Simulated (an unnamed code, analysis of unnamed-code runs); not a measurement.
# Charge state 0 of H_F in NaF (Fm-3m), part 2 of 2

Aim: the structure, spin and electronic states of H_F in NaF (Fm-3m) with charge 0. The model is a cell of 64 host atoms with 1 F taken out and 1 H put in.

unnamed code; plane-wave PAW DFT, PBEsol; relaxation and single points of a defect supercell.

So far: Starting point; Geometry, PBEsol.

## 3. Levels and charges at this geometry

Level of this step: plane-wave PAW DFT, PBEsol; single point of a neutral defect supercell on the structure relaxed with PBEsol (unnamed code).

This run also reports how far each state near the gap is spread.

Contents of q0.point/input.yaml:

```yaml
crystal:
  checkpoint: "../q0.relax_smeared.run"
  host: checkpoint
basis:
  ecutwfc: 420
  xc_grid: 2
hamiltonian:
  xc: pbesol
kpoints:
  mp_grid: { grid: [1, 1, 1] }
scf:
  occupations: { method: fermi_dirac, width: 0.01 }
  max_iter: 80
output:
  forces: true
  eigenvalues: true
  charged_corrections:
    epsilon: 1.89
    static_epsilon: 5.31
    defect_position: [0.25, 0.5, 0.5]
  eigenstates: { localisation: true }
  populations: true
  band_densities: [{ bands: [v1, v1] }, { bands: [c1, c1] }]
  write_density: true
  write_potential: true
  volumetric_format: npy
checkpoint:
  read: "../q0.relax_smeared.run"
  write: "../q0.point.run"
  compress: false
  write_wavefunctions: false
  write_every: 100000
```

Command:

```bash
$ dft run input.yaml --threads 8 --pin off --max-ram 14131MiB --backend cpu --events-out ev --progress --plain --runs-dir out
```

Numbers of over 12 decimals in the logs are rounded to 6 here.

Output:

```text
[...]
crystal.checkpoint: the structure is that of <dir>, a `relax` run, at its step 4: its result, under pbesol at a charge of 0 e; 64 atoms read, 0 with a starting moment; crystal.structure_sha256 for this input is
[...]
Crystal: 64 atoms, lattice volume = 794.023 Å³
Basis set: ecut = 420 eV, 15515 PW (Γ), exchange–correlation on 128×128×128 points (8 copies of the dense FFT grid, shifted against one another)
Bands: 317, of which v1, the nominal top of the filled ones, is band 253 counted from 1 (252 counted from 0)
Symmetry: 1 space group operations
[...]
k-points: 1
[...]
SCF iter   1: F=—  HF=-72138.419886 eV  |F-HF|=—  |Δ(HF+E_count)|=         —  Δρ=1.80e-6  dr2=1.11e-8  ethr=6.93e-12  ⟨swp⟩=4.0  Hψ=777  notcnv=0
[...]
SCF iter   2: F=-72138.419886 eV  HF=-72138.419886 eV  |F-HF|=5.53e-10  |Δ(HF+E_count)|=   3.49e-9  Δρ=4.94e-7  dr2=6.47e-10  ethr=2.20e-12  ⟨swp⟩=6.0  Hψ=1390  notcnv=0
SCF 1 converged in 2 iterations: F = -72138.419886 eV  dr2 = 6.47e-10
[...]
SCF converged after 2 iterations
Free energy (F): -72138.419886 eV
[...]
Internal energy: -72138.419886 eV  (E = F + TS)
E sigma→0 (E₀):  -72138.419886 eV
Fermi energy:    5.060602 eV
[...]
--- Forces (eV/Å), atoms counted from 1 ---
  atom   1  Na    -0.00142117     0.00143051    -0.00090156
  atom   2  Na     0.00047788     0.00297263     0.00056516
  [... 9 atoms left out ...]
  atom  12  Na     0.00020569    -0.00012805     0.00258883
  [... 6 atoms left out ...]
  atom  19  Na     0.00109463     0.00307760    -0.00074374
  [... 5 atoms left out ...]
  atom  25  Na    -0.00254107    -0.00080122    -0.00121880
  [... 1 atom left out ...]
  atom  27  Na     0.00041908     0.00120230     0.00098448
  atom  28  Na     0.00164506     0.00059003     0.00026495
  [... 2 atoms left out ...]
  atom  31  H     -0.00238246    -0.00762699    -0.00168353
  [... 14 atoms left out ...]
  atom  46  F     -0.00313725    -0.00009700    -0.00337917
  [... 10 atoms left out ...]
  atom  57  Na     0.00151175    -0.00379613     0.00051109
  [... 3 atoms left out ...]
  atom  61  F     -0.00385148    -0.00194619    -0.00433296
  atom  62  F     -0.00281355     0.00210485     0.00089134
  [... 2 atoms left out ...]
  max |Σ_I F_I| component: 4.10e-4 eV/Å
--- Band table (eV) ---
[...]
--- Löwdin populations: 64 sites ---
  site symbol       q [e]
     0     Na      8.2130
     1     Na      8.2138
  [... 9 atoms left out ...]
    11     Na      8.2446
  [... 6 atoms left out ...]
    18     Na      8.2447
  [... 5 atoms left out ...]
    24     Na      8.2447
  [... 1 atom left out ...]
    26     Na      8.2448
    27     Na      8.2448
  [... 2 atoms left out ...]
    30      H      1.5423
  [... 14 atoms left out ...]
    45      F      7.7402
  [... 10 atoms left out ...]
    56     Na      8.2448
  [... 3 atoms left out ...]
    60      F      7.7402
    61      F      7.7402
  [... 2 atoms left out ...]
  spilling = 0.003029 (of n_electrons = 506.000000)
--- Band densities, each state counted as filled ---
  window                                       electrons  max residual (eV)  cut levels
  bands: [v1, v1]                               2.000000             2.8e-9           0
  bands: [c1, c1]                               2.000000             1.5e-5           0
```

Elapsed: 2.2 s, on 8 threads of Arm Neoverse V2, shared host; peak memory 1 GiB.

From eigenstates.tsv, first k-point; energies on the run's zero. The participation number counts the atoms that a state is spread over, of 64; bands count from 0.

```tsv
spin	band	energy (eV)	occupation	participation	largest share on	share
both	247	0.663	2.00	21.2	F61	0.06
both	248	0.663	2.00	20.8	F54	0.06
both	249	0.859	2.00	31.5	F55	0.04
both	250	0.859	2.00	31.4	F47	0.04
both	251	0.859	2.00	31.5	F7	0.04
both	252	2.855	2.00	1.9	H31	0.73
both	253	7.266	0.00	61.6	H31	0.02
both	254	9.221	0.00	34.1	H31	0.07
both	255	9.222	0.00	35.3	H31	0.07
both	256	9.222	0.00	34.6	H31	0.07
both	257	9.510	0.00	41.1	Na49	0.05
```

Under PBEsol at the zone centre alone, the highest filled state is spread over 2 of 64 atoms, and the lowest empty one, 4.41 eV above it, is spread over 62 of 64 atoms.

Löwdin populations of the atoms near the centre, and their excess over far atoms of the same element, which can also hold differences between inequivalent host sites (the log counts sites from 0):

```tsv
atom	distance from the centre (Å)	electrons	excess
H31	0.00	1.542	-
Na57	2.33	8.245	0.032
Na27	2.33	8.245	0.032
Na12	2.34	8.245	0.032
Na28	2.34	8.245	0.032
Na25	2.34	8.245	0.032
Na19	2.34	8.245	0.032
F61	3.28	7.740	0.002
```

Smooth density of the highest filled band in the ac plane at fractional y = 0.500, through the centre, with atoms of Na and F and H within 0.45 Å of it.

Ten steps, logarithmic in the rise over the least value, from '0' (0.0 Å⁻³) to '9' (1.1 Å⁻³), each cell a mean:
```
00000000000000000000000000
00000000000000000000000000
00000000000000000000000000
00000000000000000000000000
00000000000001100000000001
21000011000022100000000002
32000011000032000000000000
00001111100000000000000000
00012333221000000000000000
00123555432000000000000000
00135787642100000000000000
21245899753111000000000000
10135798643111000000000000
00134666542000000000000000
00123444321000000000000000
00001222210000000000000000
21000010000021000000000000
32000021000132000000000001
10000010000002100000000002
00000000000000000000000000
00000000000000000000000000
00000000000000000000000000
00000000000000000000000000
00000000000000000000000000
```
Columns run along a (9.3 Å), rows up along c (9.3 Å). Atoms in or near the plane, at fractional coordinates: Na at (0.00, 0.00), Na at (0.25, 0.25), F at (0.00, 0.25), F at (0.25, 0.00), Na at (0.00, 0.50), Na at (0.25, 0.75), F at (0.00, 0.75), H at (0.25, 0.50), Na at (0.50, 0.00), Na at (0.75, 0.25), F at (0.50, 0.25), F at (0.75, 0.00), Na at (0.50, 0.50), Na at (0.75, 0.75) and more.

Smooth density of the lowest empty band in the ac plane at fractional y = 0.500, through the centre, with atoms of Na and F and H within 0.45 Å of it.

Ten steps, logarithmic in the rise over the least value, from '_' (0.000 Å⁻³) to '@' (0.051 Å⁻³), each cell a mean:
```
==::----..==****::::--::====------..==##**..::--::--
::--====::........--==--::::--====--......::--==--::
----====----::::--====----::--======--::----====----
..::--==----::::--==--::......--====------====--::..
++::::----::==--::----..==**==..----::--::----::..++
##--..::::::++==..::::..++%%**..::::--++++::::..==%%
==....::..........::..__::++==..----::====::--::::++
____......________......__....::------::::--==--::..
::....______....____....::::----====------======--::
::..____..--====--____....::----==--::....----==--::
..____..==**####++::____..::::----::::====..::--::::
--____::++%%@@@@**--____..====..::..++####::..::::++
::____..==##@@%%**--____..==--::::..==****..::::::==
....____--++****==..____....::----::..::..::------::
::....____::--::..____..::::----==----::----====----
........____________........::--====------====----::
..__......________....____::::..----::--::----::..::
**::..::::..--::..::::__==##**__::::--++==::--..--##
##--..--::::++==::--::..++%%**..::::::====::--::--##
::..::----::::::------::..--..::------::::------..::
::----====--::::--====--::::::--====------======--::
::--====--::....::--==----::--====--::....--====----
--::----::::==--..------::--::----::::====..------::
++--::--..++####::::--::==++--::--..++%%##::::--::==
```
Columns run along a (9.3 Å), rows up along c (9.3 Å). Atoms in or near the plane, at fractional coordinates: Na at (0.00, 0.00), Na at (0.25, 0.25), F at (0.00, 0.25), F at (0.25, 0.00), Na at (0.00, 0.50), Na at (0.25, 0.75), F at (0.00, 0.75), H at (0.25, 0.50), Na at (0.50, 0.00), Na at (0.75, 0.25), F at (0.50, 0.25), F at (0.75, 0.00), Na at (0.50, 0.50), Na at (0.75, 0.75) and more.

Valence density in the ac plane at fractional y = 0.500, through the centre, with atoms of Na and F and H within 0.45 Å of it. It is the smooth field of the valence electrons, not physical close to the nuclei.

Values in e/Å³, 13 rows by 16 columns, each cell a mean:
```
 6  0  0  3  4  1  0  3  5  0  0  3  4  1  0  3
 0  0  0  0  0  0  0  0  0  0  0  0  0  0  0  0
 4  1  0  4  6  1  0  3  4  1  0  4  6  0  0  3
 6  1  0  5  8  1  0  4  6  1  0  5  9  1  0  4
 0  0  0  0  0  0  0  0  0  0  0  0  0  0  0  0
 3  0  0  0  0  0  0  2  3  0  0  2  2  0  0  2
11  1  0  1  1  0  0  7 12  1  0  5  8  1  0  8
 1  0  0  0  0  0  0  1  1  0  0  1  1  0  0  1
 1  0  0  1  1  0  0  1  1  0  0  1  1  0  0  1
 8  1  0  7 11  1  0  5  8  1  0  7 12  1  0  5
 2  0  0  2  3  0  0  1  2  0  0  2  3  0  0  1
 0  0  0  0  0  0  0  0  0  0  0  0  0  0  0  0
 9  1  0  4  6  1  0  6  9  1  0  4  6  1  0  6
```
Columns run along a (9.3 Å), rows up along c (9.3 Å). Atoms in or near the plane, at fractional coordinates: Na at (0.00, 0.00), Na at (0.25, 0.25), F at (0.00, 0.25), F at (0.25, 0.00), Na at (0.00, 0.50), Na at (0.25, 0.75), F at (0.00, 0.75), H at (0.25, 0.50), Na at (0.50, 0.00), Na at (0.75, 0.25), F at (0.50, 0.25), F at (0.75, 0.00), Na at (0.50, 0.50), Na at (0.75, 0.75) and more.

## 4. A variation

A result that moves with a numerical setting isn't converged in it, so settings are changed against the first run's last step.

Contents of q0.try0/input.yaml:

```yaml
crystal:
  lattice:
    - [9.26, 0.0, 0.0]
    - [0.0, 9.26, 0.0]
    - [0.0, 0.0, 9.26]
  atoms:
    - { symbol: Na, position: [-0.00041204, -0.00021538, -0.0002807] }
    - { symbol: Na, position: [-0.00033381, 0.24985696, 0.24974919] }
[... 9 atom lines left out ...]
    - { symbol: Na, position: [0.2496664, 0.24764067, 0.49965136] }
[... 3 atom lines left out ...]
    - { symbol: F, position: [0.2495533, 0.24960382, 0.75015084] }
[... 2 atom lines left out ...]
    - { symbol: Na, position: [0.24965394, 0.49985725, 0.24730417] }
[... 5 atom lines left out ...]
    - { symbol: Na, position: [-0.00259401, 0.49998572, 0.49970751] }
[... 1 atom line left out ...]
    - { symbol: Na, position: [0.24964619, 0.49993555, 0.75209753] }
    - { symbol: Na, position: [0.24966623, 0.75243988, 0.49964665] }
[... 2 atom lines left out ...]
    - { symbol: H, position: [0.24982639, 0.50038267, 0.49981245] }
    - { symbol: F, position: [0.24964135, 0.75038226, 0.75011485] }
[... 13 atom lines left out ...]
    - { symbol: F, position: [0.50012363, 0.24964224, 0.49986124] }
[... 10 atom lines left out ...]
    - { symbol: Na, position: [0.50206611, 0.50013782, 0.4997012] }
[... 3 atom lines left out ...]
    - { symbol: F, position: [0.50020003, 0.50002251, 0.75027641] }
    - { symbol: F, position: [0.50017989, 0.75031178, 0.49966694] }
[... 1 atom line left out ...]
    - { symbol: F, position: [0.74971321, 0.7498756, 0.7495103] }
  host:
    repeats: [2, 2, 2]
    atoms:
      - { symbol: Na, position: [0.0, 0.0, 0.0] }
      - { symbol: Na, position: [0.0, 0.5, 0.5] }
      # ... 6 more atoms of the perfect host
basis:
  ecutwfc: "450 eV"
  xc_grid: 1
hamiltonian:
  xc: pbesol
kpoints:
  mp_grid: { grid: [1, 1, 1] }
scf:
  occupations: { method: fermi_dirac, width: 0.01 }
  initial_density: { chi_scale: 0.1 }
  max_iter: 80
output:
  forces: true
  eigenvalues: true
  charged_corrections:
    epsilon: 1.89
    static_epsilon: 5.31
    defect_position: [0.25, 0.5, 0.5]
```

Output:

```text
[...]
Crystal: 64 atoms, lattice volume = 794.023 Å³
Basis set: ecut = 450 eV, 17077 PW (Γ)
Bands: 317, of which v1, the nominal top of the filled ones, is band 253 counted from 1 (252 counted from 0)
Symmetry: 1 space group operations
[...]
k-points: 1
[...]
SCF iter   1: F=—  HF=-72229.525751 eV  |F-HF|=—  |Δ(HF+E_count)|=         —  Δρ=2.13e-1  dr2=2.75e2  ethr=3.10e-3  ⟨swp⟩=6.0  Hψ=1199  notcnv=0
[...]
SCF iter   5: F=—  HF=-72138.565843 eV  |F-HF|=—  |Δ(HF+E_count)|=   1.82e-2  Δρ=1.49e-3  dr2=1.23e-2  ethr=1.76e-5  ⟨swp⟩=3.0  Hψ=547  notcnv=0  defer=33
automatic band count: iteration 5 solves 293 bands in place of 317: the levels show a gap, and the empty bands left out lie too high to hold charge; the band table lists the bands solved (type scf.n_extra_bands for more)
SCF iter   6: F=—  HF=-72138.562865 eV  |F-HF|=—  |Δ(HF+E_count)|=   2.98e-3  Δρ=2.91e-4  dr2=1.48e-3  ethr=2.43e-6  ⟨swp⟩=3.0  Hψ=526  notcnv=0  defer=33
[...]
SCF iter  10: F=-72138.563860 eV  HF=-72138.563860 eV  |F-HF|=2.55e-9  |Δ(HF+E_count)|=   8.33e-8  Δρ=2.42e-6  dr2=3.43e-8  ethr=1.98e-11  ⟨swp⟩=11.0  Hψ=1249  notcnv=0
SCF 1 converged in 10 iterations: F = -72138.563860 eV  dr2 = 3.43e-8
[...]
SCF converged after 10 iterations
Free energy (F): -72138.563860 eV
[...]
Internal energy: -72138.563860 eV  (E = F + TS)
E sigma→0 (E₀):  -72138.563860 eV
Fermi energy:    5.061534 eV
[...]
--- Forces (eV/Å), atoms counted from 1 ---
  atom   1  Na    -0.00035318     0.00193351    -0.00016025
  atom   2  Na     0.00139205     0.00332875     0.00125434
  [... 9 atoms left out ...]
  atom  12  Na     0.00100355     0.00224964     0.00333499
  [... 6 atoms left out ...]
  atom  19  Na     0.00189440     0.00332817     0.00186961
  [... 5 atoms left out ...]
  atom  25  Na     0.00000978    -0.00074343    -0.00046564
  [... 1 atom left out ...]
  atom  27  Na     0.00125502     0.00131267    -0.00115745
  atom  28  Na     0.00238966    -0.00183782     0.00109852
  [... 2 atoms left out ...]
  atom  31  H     -0.00239818    -0.00760615    -0.00170216
  [... 14 atoms left out ...]
  atom  46  F     -0.00276894    -0.00006326    -0.00307386
  [... 10 atoms left out ...]
  atom  57  Na    -0.00063196    -0.00400436     0.00120468
  [... 3 atoms left out ...]
  atom  61  F     -0.00355978    -0.00195398    -0.00413589
  atom  62  F     -0.00251259     0.00203999     0.00135405
  [... 2 atoms left out ...]
  max |Σ_I F_I| component: 4.15e-2 eV/Å
--- Band table (eV) ---
[...]
```

Wall time 4.1 s (8 threads); peak memory 1.1 GiB; 29 s of CPU time.

The change under test: basis.xc_grid = 1 (was 2), basis.ecutwfc = "450 eV" (was 420) and scf.initial_density.chi_scale = 0.1. Keys that steer the run, such as step limits, occupations and the start, can differ too, as the input shows.

The energy moves by -0.144 eV against the sound run on this structure.

From the caveats of place-levels on the PBEsol run of this state at the zone centre alone, each cut to its opening words:

- charge 0: its only k-point is the zone centre, where a defect's energies can be off by tenths of an eV or more

## 5. What came out

| Quantity | Value |
| --- | --- |
| charge | 0 |
| total moment | none, the run has no spin polarisation |
| energy gained in the first finished relaxation of this state as set up | 0.31 eV, from the randomly displaced start |
| largest displacement from the ideal sites | 0.02 Å |
| neighbours of H31 | Na 2.33, Na 2.34, Na 2.34, Na 2.34, Na 2.34, Na 2.34 Å |
| move of H31 off its site | 0.00 Å |
| highest filled state at the first k-point | spread over 2 of 64 atoms |
| lowest empty state at the first k-point | 4.41 eV above it, spread over 62 of 64 atoms |

**Reading.** At charge 0 the cell relaxes by 0.31 eV from its start (a figure that depends in part on that start) in its first finished relaxation; after the last one (PBEsol) atoms stand up to 0.02 Å from the ideal sites; at the first k-point the highest filled state is spread over 2 of 64 atoms and the lowest empty one lies 4.41 eV above it. place-levels (PBEsol) holds charge 0 at 0 μB, and puts (0/−1) at 6.26 eV (with band filling) above the valence top, with a gap of 6.19 eV. The energy fell by 0.310 eV from the randomly displaced start; against the sites as typed, Na28 ends farthest off, by 0.02 Å, once the mean shift is taken out. Keep in mind: sampling at the zone centre alone can move energies of charged and open-shell states by tenths of an eV or more in cells of this size; PBEsol makes the gap too small and tends to spread out bound carriers.

[Logs are printed without paths, hosts, clocks, repeated set-up lines and the standing remarks that a program may print on its own settings, such as how far it seeks lower states.]

[Hosts, paths, dates, database ids (printed as entryN), source tags and the programs' standing remarks are cut or masked in the printed files.]

[A defect's name tells the site on which it was built; relaxed atoms can leave that site.]

[For some hosts the program warned that the k-mesh of the response run may be too coarse for force constants and the static dielectric constant; such warnings are not shown here.]
